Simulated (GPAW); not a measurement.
# Energy-loss spectra of Sb at finite momentum

What would EELS show for Sb at finite q?

Method: DFT, PBE, plane-wave PAW (GPAW data sets), scalar-relativistic, RPA, finite momentum transfer, in GPAW 26.7.0.

Report form: the programs' logs are mostly left out.

**1. Starting point**

It takes space group R-3m (No. 166, trigonal). The conventional cell has a = 4.308 Å, b = 4.308 Å, c = 11.274 Å, α = 90.00°, β = 90.00°, γ = 120.00°. Sb has 3 Sb at 2.91 Å nearest.

**2. Ground state**

First the ground state: is it a metal or has it a gap?

This step: DFT, PBE, plane-wave PAW (GPAW data sets), scalar-relativistic, ground state (GPAW 26.7.0).

The input, gs.py:

```python
from ase import Atoms
from ase.dft.bandgap import bandgap
from gpaw import GPAW, PW, FermiDirac

atoms = Atoms(['Sb', 'Sb'],
              cell=[[2.154200000010, 1.243727949894, 3.758000000000],
                    [-2.154200000010, 1.243727949894, 3.758000000000],
                    [0.000000000000, -2.487455899788, 3.758000000000]],
              scaled_positions=[[0.766510000000, 0.766510000000, 0.766510000000],
                                [0.233490000000, 0.233490000000, 0.233490000000]],
              pbc=[True, True, True])
atoms.calc = GPAW(mode=PW(400), xc='PBE', kpts={'size': (6, 6, 6), 'gamma': True},
                  occupations=FermiDirac(0.05), maxiter=150, txt='gs.txt')
print('energy (eV)', atoms.get_potential_energy())
print('Fermi level (eV)', atoms.calc.get_fermi_level())
print('valence electrons', atoms.calc.get_number_of_electrons())
print('gap (eV)', bandgap(atoms.calc, output=None)[0])
print('direct gap (eV)', bandgap(atoms.calc, direct=True, output=None)[0])
atoms.calc.write('gs.gpw')
```

Command:

```
$ OMP_NUM_THREADS=1 python gs.py
```

Wall time 11 s (1 thread of Arm Neoverse V2, shared host); peak memory 0.14 GiB.

Read-outs, printed or worked out from the files:

```
energy       : -8.566 eV
Fermi energy : 6.987 eV
electrons    : 30
```

There are states at the Fermi level within the smearing, so the occupations stay smeared.

**3. Bands for the response**

At the fixed density, many empty bands are solved on the mesh of the response, since the spectrum sums over them.

This step: DFT, PBE, plane-wave PAW (GPAW data sets), scalar-relativistic, bands at fixed density (GPAW 26.7.0).

The input, nscf.py:

```python
from ase.dft.bandgap import bandgap
from gpaw import GPAW, FermiDirac

calc = GPAW('gs.gpw').fixed_density(kpts={'size': (18, 18, 18), 'gamma': True}, nbands=51, convergence={'bands': 45},
                                    occupations=FermiDirac(0.05), txt='nscf.txt')
print('gap (eV)', bandgap(calc, output=None)[0])
print('direct gap (eV)', bandgap(calc, direct=True, output=None)[0])
print('top band over the Fermi level (eV)', min(calc.get_eigenvalues(kpt=k)[44] for k in range(len(calc.get_ibz_k_points()))) - calc.get_fermi_level())
calc.write('full.gpw', mode='all')
```

Command:

```
$ OMP_NUM_THREADS=1 python nscf.py
```

Elapsed: 15 min, on 1 thread; peak memory 0.78 GiB.

**4. Loss at finite momentum**

At finite momentum transfer the loss function −Im 1/ε shows plasmons and single-particle transitions.

This step: DFT, PBE, plane-wave PAW (GPAW data sets), scalar-relativistic, RPA, finite momentum transfer (GPAW 26.7.0).

The input, eels.py:

```python
import numpy as np
from gpaw.response.df import DielectricFunction

df = DielectricFunction('full.gpw', frequencies={'type': 'nonlinear', 'domega0': 0.03, 'omega2': 8},
                        ecut=50,
                        eta=0.1,
                        nbands=45,
                        txt='df.txt')
for i, q_c in enumerate([[0.0000000000, 0.1111111111, 0.0000000000], [0.0000000000, 0.2222222222, 0.0000000000], [0.0000000000, 0.5000000000, 0.0000000000]]):
    df.get_eels_spectrum(xc='RPA', q_c=np.array(q_c), filename=f'eels_{i}.csv')
```

Command:

```
$ OMP_NUM_THREADS=1 python eels.py
```

The job ended after 12 min (1 thread; peak memory 0.32 GiB).

This step gave:

```
centre of weight of the strongest loss peak in the window : 15.83 eV
```

The momentum lies along (-0.82, 0.47, 0.31); shown as far as the bands summed reach, 27 eV. Loss function −Im 1/ε(q,E) against energy loss; read off at these points:

```tsv
energy loss (eV)	q = 0.20 Å⁻¹	q = 0.39 Å⁻¹	q = 0.89 Å⁻¹
0.0	0	0	0
1.0	0.00670	0.00524	0.00304
2.0	0.0153	0.0139	0.0147
3.0	0.0244	0.0252	0.0322
4.0	0.0584	0.0340	0.0673
5.0	0.122	0.0667	0.0974
6.0	0.152	0.150	0.140
7.0	0.224	0.271	0.193
8.0	0.221	0.326	0.261
9.0	0.265	0.311	0.393
10.0	0.366	0.371	0.417
11.0	0.548	0.508	0.378
12.0	0.837	0.726	0.478
13.0	1.32	1.07	0.553
14.0	2.31	1.65	0.622
15.0	2.97	2.21	0.799
16.0	2.99	2.85	1.08
16.7	3.19	3.26	1.30
17.0	3.04	3.21	1.40
18.0	1.81	2.19	1.84
19.0	1.08	1.35	2.24
19.2	0.952	1.24	2.24
20.0	0.625	0.809	2.04
21.0	0.407	0.494	1.53
22.0	0.280	0.338	1.01
23.0	0.208	0.236	0.655
24.0	0.153	0.176	0.405
25.0	0.113	0.131	0.275
26.0	0.0913	0.0969	0.191
```

The loss function −Im 1/ε(q,E) (q = 0.20 Å⁻¹) has its highest peak at 16.7 eV.

**5. Summary of results**

| Item | Value |
| --- | --- |
| centre of weight of the strongest loss peak in the window (loss at finite momentum, q = 0.20 per Å) | 15.8 eV |

What this shows: At q = 0.20 Å⁻¹ the loss function has distinct maxima near 14.9 eV and 16.7 eV. Heights and fine structure depend on the k-mesh and the broadening typed. Spin-orbit coupling is left out although heavy atoms are present. The window ends at 27 eV, and stronger loss can lie above it. Besides steps told in other documents, this task had 1 step that the program refused or didn't finish; those not told in a step above aren't shown.

[Machine, clock and banner lines and Python warnings are left out of the logs.]

[Logs are printed without paths, hosts, clocks, repeated set-up lines and the standing remarks that a program may print on its own settings, such as how far it seeks lower states.]

[Hosts, paths, dates, database ids (printed as entryN), source tags and the programs' standing remarks are cut or masked in the printed files.]
